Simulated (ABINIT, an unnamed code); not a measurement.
# SiC (Moissanite 3C): response to strain, field and displacements, part 4 of 4

Wanted: the second derivatives of the energy of SiC (Moissanite 3C) by strain, field and displacement.

ABINIT 10.8.3; DFT LDA, scalar-relativistic, plane waves, PseudoDojo norm-conserving pseudopotentials.

So far. Step 6 (Modes with the sum rule): The rule moves no optical mode by more than 0.1 cm⁻¹. Step 9 (The two compared: ABINIT PseudoDojo and the unnamed code …): At the zone centre the largest difference (acoustic modes at Γ apart) is 0.001 % of the highest mode.

## (10) Finite strains in the unnamed code

Finite strains of the cell give the same constants by another road.

File input.yaml:

```yaml
crystal:
  lattice:
    - [0.0, 2.1628674868, 2.1628674868]
    - [2.1628674868, 0.0, 2.1628674868]
    - [2.1628674868, 2.1628674868, 0.0]
  atoms:
    - { symbol: Si, position: [0.0, 0.0, 0.0] }
    - { symbol: C, position: [0.25, 0.25, 0.25] }
kpoints:
  mp_grid: { grid: [12, 12, 12] }
hamiltonian:
  xc: lda
  pseudopotentials: { kind: nc, accuracy: standard }
scf:
  occupations: { method: fixed }
output:
  forces: true
  stress: true
  eigenvalues: true
basis:
  ecutwfc: 1251.724
elastic:
  mode: relaxed_ion
```

On the command line:

```bash
> dft run input.yaml --threads 4 --pin off --max-ram 8192MiB --backend cpu --events-out ev --progress --plain --runs-dir out
```

Log:

```text
[...]
Crystal: 2 atoms, lattice volume = 20.236 Å³
Basis set: ecut = 1251.724 eV, 2085 PW (Γ)
Bands: 8, of which v1, the nominal top of the filled ones, is band 4 counted from 1 (3 counted from 0)
Symmetry: 24 space group operations
[...]
k-points: 72 of 1728 (time reversal used)
[...]
SCF iter   1: F=—  HF=-282.461187 eV  |F-HF|=—  |Δ(HF+E_count)|=         —  Δρ=1.48e-1  dr2=5.29e0  ethr=3.10e-3  ⟨swp⟩=4.6  Hψ=4119  notcnv=0  defer=129
[...]
SCF iter   9: F=-280.735547 eV  HF=-280.735547 eV  |F-HF|=1.71e-13  |Δ(HF+E_count)|=  6.25e-13  Δρ=2.79e-8  dr2=5.69e-14  ethr=1.00e-12  ⟨swp⟩=6.2  Hψ=3220  notcnv=0
SCF 1 converged in 9 iterations: F = -280.735547 eV  dr2 = 5.69e-14
Crystal: 2 atoms, lattice volume = 20.155 Å³
Basis set: ecut = 1251.724 eV, 2069 PW (Γ)
Symmetry: 8 space group operations
k-points: 163 of 1728 (time reversal used)
[...]
iter 1 solved again at ethr=3.71e-6 eV; its pass at ethr=3.10e-3 eV (dr2=2.97e-4 eV) is discarded
[...]
SCF iter   7: F=-280.735141 eV  HF=-280.735141 eV  |F-HF|=5.68e-14  |Δ(HF+E_count)|=  5.12e-13  Δρ=1.20e-8  dr2=1.13e-14  ethr=1.00e-12  ⟨swp⟩=5.2  Hψ=4583  notcnv=0
SCF 2 converged in 7 iterations: F = -280.735141 eV  dr2 = 1.13e-14
Crystal: 2 atoms, lattice volume = 20.317 Å³
[...]
SCF iter   5: F=-280.735138 eV  HF=-280.735138 eV  |F-HF|=5.68e-14  |Δ(HF+E_count)|=  8.53e-13  Δρ=1.42e-8  dr2=2.85e-14  ethr=1.00e-12  ⟨swp⟩=5.0  Hψ=4402  notcnv=0
SCF 3 converged in 5 iterations: F = -280.735138 eV  dr2 = 2.85e-14
Crystal: 2 atoms, lattice volume = 20.276 Å³
SCF iter   1: F=—  HF=-280.735444 eV  |F-HF|=—  |Δ(HF+E_count)|=         —  Δρ=8.55e-8  dr2=7.80e-14  ethr=1.00e-12  ⟨swp⟩=7.0  Hψ=9831  notcnv=0  defer=230
[...]
SCF iter   2: F=-280.735444 eV  HF=-280.735444 eV  |F-HF|=0.00e0  |Δ(HF+E_count)|=  5.68e-13  Δρ=4.27e-8  dr2=1.72e-14  ethr=1.00e-12  ⟨swp⟩=4.9  Hψ=4273  notcnv=0
SCF 4 converged in 2 iterations: F = -280.735444 eV  dr2 = 1.72e-14
Crystal: 2 atoms, lattice volume = 20.195 Å³
SCF iter   1: F=—  HF=-280.735446 eV  |F-HF|=—  |Δ(HF+E_count)|=         —  Δρ=7.14e-8  dr2=6.58e-14  ethr=1.00e-12  ⟨swp⟩=8.0  Hψ=10038  notcnv=0  defer=208
[...]
SCF iter   2: F=-280.735446 eV  HF=-280.735446 eV  |F-HF|=1.14e-13  |Δ(HF+E_count)|=  3.41e-13  Δρ=3.53e-8  dr2=1.30e-14  ethr=1.00e-12  ⟨swp⟩=5.1  Hψ=4347  notcnv=0
SCF 5 converged in 2 iterations: F = -280.735446 eV  dr2 = 1.30e-14
Symmetry: 4 space group operations
k-points: 280 of 1728 (time reversal used)
[...]
SCF iter   9: F=-280.735259 eV  HF=-280.735259 eV  |F-HF|=5.68e-14  |Δ(HF+E_count)|=    0.00e0  Δρ=5.83e-9  dr2=4.13e-15  ethr=1.00e-12  ⟨swp⟩=4.7  Hψ=6994  notcnv=0
SCF 6 converged in 9 iterations: F = -280.735259 eV  dr2 = 4.13e-15
relax step   1: F+E_penalty+E_count = -280.73525941 eV  Δ(F+E_penalty+E_count) = +0.000e0 eV  max|allowed force component| = 3.463e-2 eV/Å  Δτ_max = 0.0000 Å  (9 SCF iters, accepted)
[...]
SCF iter   7: F=-280.735277 eV  HF=-280.735277 eV  |F-HF|=0.00e0  |Δ(HF+E_count)|=  1.14e-13  Δρ=2.68e-9  dr2=4.26e-16  ethr=1.00e-12  ⟨swp⟩=4.0  Hψ=6730  notcnv=0
SCF 7 converged in 7 iterations: F = -280.735277 eV  dr2 = 4.26e-16
relax step   2: F+E_penalty+E_count = -280.73527741 eV  Δ(F+E_penalty+E_count) = -1.799e-5 eV  max|allowed force component| = 2.215e-2 eV/Å  Δτ_max = 0.0003 Å  (7 SCF iters, accepted)
SCF iter   1: F=—  HF=-280.735292 eV  |F-HF|=—  |Δ(HF+E_count)|=         —  Δρ=1.55e-4  dr2=4.24e-6  ethr=5.28e-7  ⟨swp⟩=4.9  Hψ=12849  notcnv=0  defer=559
[...]
SCF iter   7: F=-280.735290 eV  HF=-280.735290 eV  |F-HF|=1.71e-13  |Δ(HF+E_count)|=  1.71e-13  Δρ=9.61e-9  dr2=1.25e-14  ethr=1.00e-12  ⟨swp⟩=5.0  Hψ=7454  notcnv=0
SCF 8 converged in 7 iterations: F = -280.735290 eV  dr2 = 1.25e-14
relax step   3: F+E_penalty+E_count = -280.73528986 eV  Δ(F+E_penalty+E_count) = -1.245e-5 eV  max|allowed force component| = 1.634e-7 eV/Å  Δτ_max = 0.0006 Å  (7 SCF iters, accepted)
[...]
relax step   1: F+E_penalty+E_count = -280.73547510 eV  Δ(F+E_penalty+E_count) = +0.000e0 eV  max|allowed force component| = 1.732e-2 eV/Å  Δτ_max = 0.0000 Å  (8 SCF iters, accepted)
[...]
relax step   2: F+E_penalty+E_count = -280.73548271 eV  Δ(F+E_penalty+E_count) = -7.610e-6 eV  max|allowed force component| = 5.927e-7 eV/Å  Δτ_max = 0.0004 Å  (6 SCF iters, accepted)
[...]
relax step   1: F+E_penalty+E_count = -280.73547510 eV  Δ(F+E_penalty+E_count) = +0.000e0 eV  max|allowed force component| = 1.732e-2 eV/Å  Δτ_max = 0.0000 Å  (8 SCF iters, accepted)
[...]
relax step   2: F+E_penalty+E_count = -280.73548271 eV  Δ(F+E_penalty+E_count) = -7.610e-6 eV  max|allowed force component| = 7.816e-9 eV/Å  Δτ_max = 0.0004 Å  (6 SCF iters, accepted)
[...]
relax step   1: F+E_penalty+E_count = -280.73525941 eV  Δ(F+E_penalty+E_count) = +0.000e0 eV  max|allowed force component| = 3.463e-2 eV/Å  Δτ_max = 0.0000 Å  (9 SCF iters, accepted)
[...]
SCF iter   7: F=-280.735290 eV  HF=-280.735290 eV  |F-HF|=1.14e-13  |Δ(HF+E_count)|=  5.68e-14  Δρ=7.34e-9  dr2=3.92e-15  ethr=1.00e-12  ⟨swp⟩=4.3  Hψ=6814  notcnv=0
SCF 17 converged in 7 iterations: F = -280.735290 eV  dr2 = 3.92e-15
relax step   2: F+E_penalty+E_count = -280.73528986 eV  Δ(F+E_penalty+E_count) = -3.044e-5 eV  max|allowed force component| = 1.115e-6 eV/Å  Δτ_max = 0.0009 Å  (7 SCF iters, accepted)
[...]
SCF iter   2: F=-280.735290 eV  HF=-280.735290 eV  |F-HF|=5.68e-14  |Δ(HF+E_count)|=    0.00e0  Δρ=3.49e-9  dr2=6.78e-16  ethr=1.00e-12  ⟨swp⟩=4.3  Hψ=6798  notcnv=0
SCF 18 converged in 2 iterations: F = -280.735290 eV  dr2 = 6.78e-16
SCF converged after 9 iterations
Free energy (F): -280.735547 eV
[...]
Internal energy: -280.735547 eV  (E = F + TS)
E sigma→0 (E₀):  -280.735547 eV
Fermi energy:    9.533488 eV
[...]
--- Stress (GPa, compression-positive) ---
       -0.003627       0.000000      -0.000000
        0.000000      -0.003627       0.000000
       -0.000000       0.000000      -0.003627
  P = ⅓ Tr σ = -0.0036 GPa (-0.036 kbar)
--- Band table (eV; the first three rows and the last of 72) ---
[...]
--- Elastic constants: 2 strain directions × 4 members + reference (group order 24) ---
  dense FFT box of the reference and of every strained cell: 36×36×36
  strains applied: 11, 23; error gains: componentwise 1.00 (the most a stress slope's error grows in a printed constant), spectral 1.73 (1 for all six strains in a standard setting)
  C = ∂σ_k/∂η_j (tension-positive GPa; Voigt order 11 22 33 23 13 12):
       403.359    140.659    140.659      0.000      0.000     -0.000
       140.659    403.359    140.659      0.000      0.000     -0.000
       140.659    140.659    403.359      0.000      0.000      0.000
        -0.000      0.000      0.000    254.486      0.000      0.000
         0.000      0.000      0.000     -0.000    254.486      0.000
         0.000     -0.000      0.000      0.000      0.000    254.486
  reference stress σ⁰ (GPa):      0.004      0.004      0.004     -0.000      0.000     -0.000
  C* (energy form; C + prestress term) asymmetry max|C*_kj − C*_jk| = 2.842e-14 GPa — a small one proves nothing (zero by symmetry where the batch's group is 432, −43m or m−3m); a large one is finite-difference/SCF noise where every solve meets its electron count
  moduli (Voigt/Reuss/Hill, GPa): K = 228.23/228.23/228.23   G = 205.23/185.08/195.16   E = 455.61   ν = 0.167
  mechanically stable: yes (min eigenvalue of sym C = 254.49 GPa)
  strain η (Voigt 11):  stress-route row diagonal C_11 = 403.36 GPa, energy-path curvature d²(F+E_count+ΔE)/dδ²/Ω₀ = 403.36 GPa
    cells at ±δ against ±2δ: C31 140.66 and 140.68 GPa, apart by 0.00 % of the column's largest entry
         δ    σ_11 (GPa)             F (eV)   n_scf  n_hpsi   n_pw
    -4.000e-3      -1.6133        -280.7351407       7   24986   2069   relax 0 steps, max|allowed force component| 1.11e-16 eV/Å
    -2.000e-3      -0.8040        -280.7354459       2   15698   2085   relax 0 steps, max|allowed force component| 1.11e-16 eV/Å
     2.000e-3       0.8095        -280.7354443       2   15412   2085   relax 0 steps, max|allowed force component| 1.11e-16 eV/Å
     4.000e-3       1.6136        -280.7351382       5   20815   2085   relax 0 steps, max|allowed force component| 1.11e-16 eV/Å
[...]
δ    σ_23 (GPa)             F (eV)   n_scf  n_hpsi   n_pw
    -4.000e-3      -1.0180        -280.7352899       2   25704   2085   relax 3 steps, max|allowed force component| 1.63e-7 eV/Å
    -2.000e-3      -0.5090        -280.7354827       2   26013   2085   relax 2 steps, max|allowed force component| 5.93e-7 eV/Å
     2.000e-3       0.5090        -280.7354827       2   25933   2085   relax 2 steps, max|allowed force component| 7.82e-9 eV/Å
     4.000e-3       1.0180        -280.7352899       2   25687   2085   relax 2 steps, max|allowed force component| 1.12e-6 eV/Å
```

Wall time 49 s (4 threads of Intel Xeon at 2.70GHz, shared host); peak memory 0.57 GiB; 3.1 min of CPU time.

Read from the output:

* pressure: -0.003627 GPa

The Voigt bulk modulus by finite strains is 228.2 GPa.

## (11) Side by side

The two runs side by side. Further quantities:

```csv
quantity,ABINIT,unnamed code
C11 (GPa),403.4,403.4
C12 (GPa),140.7,140.7
C13 (GPa),140.7,140.7
C22 (GPa),403.4,403.4
C23 (GPa),140.7,140.7
C33 (GPa),403.4,403.4
C44 (GPa),254.5,254.5
C55 (GPa),254.5,254.5
C66 (GPa),254.5,254.5
```

## (12) Summary of results

```json
{"space group after relaxation": "F-43m", "volume per atom": "10.1 Å³", "highest optical zone-centre mode (no LO-TO term)": "798.0 cm⁻¹", "highest mode moved by the LO-TO term": "973.9 cm⁻¹", "mean high-frequency dielectric constant": "6.87", "largest Born charge in size (third of the trace)": "2.72 e", "mean static dielectric constant": "10.2", "C11, C33, C44, C12 (relaxed ions)": "403.4, 403.4, 254.5, 140.7 GPa", "imaginary optical modes at the zone centre (no q mesh in this session)": "none", "largest difference from the unnamed code, PseudoDojo": "0 cm⁻¹"}
```

**Reading.** SiC (Moissanite 3C) has a bulk modulus of 228.2 GPa (Voigt mean, relaxed ions). Its largest piezoelectric constant is 0.042 C/m² in size. At the LDA level the optical modes of SiC (Moissanite 3C) at the zone centre (no LO-TO term) lie at 798 cm⁻¹. Along the directions run, the highest mode that the macroscopic field moves lies at 974 cm⁻¹. Lattice motion raises the mean dielectric constant from 6.87 to 10.23. Letting the ions relax under strain lowers the stiffness by up to 30 GPa. Strain response and finite strains agree within 0.0 % of the largest constant. The Lyddane-Sachs-Teller relation holds: (ωLO/ωTO)² is 1.49 and ε₀/ε∞ is 1.49. ABINIT PseudoDojo and the unnamed code, PseudoDojo agree to 0.01 cm⁻¹ (0.001 % of the highest mode compared) on all solved modes but the acoustic ones at Γ, without the LO-TO term. These are harmonic frequencies at zero temperature: anharmonic shifts and linewidths and thermal expansion are left out.

Computed beside measured:

```
                                    quantity  measured  LDA PseudoDojo norm-conserving, ABINIT  LDA PseudoDojo norm-conserving
                      lattice constant a (Å)     4.357                          4.326 (-0.7 %)                               -
                     ε∞ (mean of the tensor)      6.49                           6.87 (+5.9 %)                   6.87 (+5.8 %)
Raman mode, TO at Gamma (degenerate … (cm⁻¹)       796                            798 (+0.3 %)                    798 (+0.3 %)
           infrared mode, TO at Gamma (cm⁻¹)     797.5                            798 (+0.1 %)                    798 (+0.1 %)
```

Measured values from arxiv:1210.3244 (2012), arxiv:astro-ph/9903031 (1999), arxiv:cond-mat/0701342 (2007) and arxiv:0803.1210 (2008).

How well it matches: The lattice constant a is off by -0.7 %: fair agreement. The ε∞ is off by +5.9 % at LDA PseudoDojo norm-conserving, ABINIT: good agreement. The Raman mode is off by +0.3 % at LDA PseudoDojo norm-conserving, ABINIT: good agreement. The infrared mode is off by +0.1 % at LDA PseudoDojo norm-conserving, ABINIT: good agreement. The grades are ours: good and fair within 0.7 and 1.5 % for the lattice constant a, 7 and 18 % for the ε∞, 3 and 7 % for the Raman mode and 3 and 7 % for the infrared mode. For lattice constants, Raman mode and infrared mode the calculation has a static lattice, without zero-point motion or thermal expansion (measured at up to 300 K).

[Host names and launcher messages were left out of these logs when they were recorded.]

[Logs are printed without paths, hosts, clocks, repeated set-up lines and the standing remarks that a program may print on its own settings, such as how far it seeks lower states.]

[Hosts, paths, dates, database ids (printed as entryN), source tags and the programs' standing remarks are cut or masked in the printed files.]
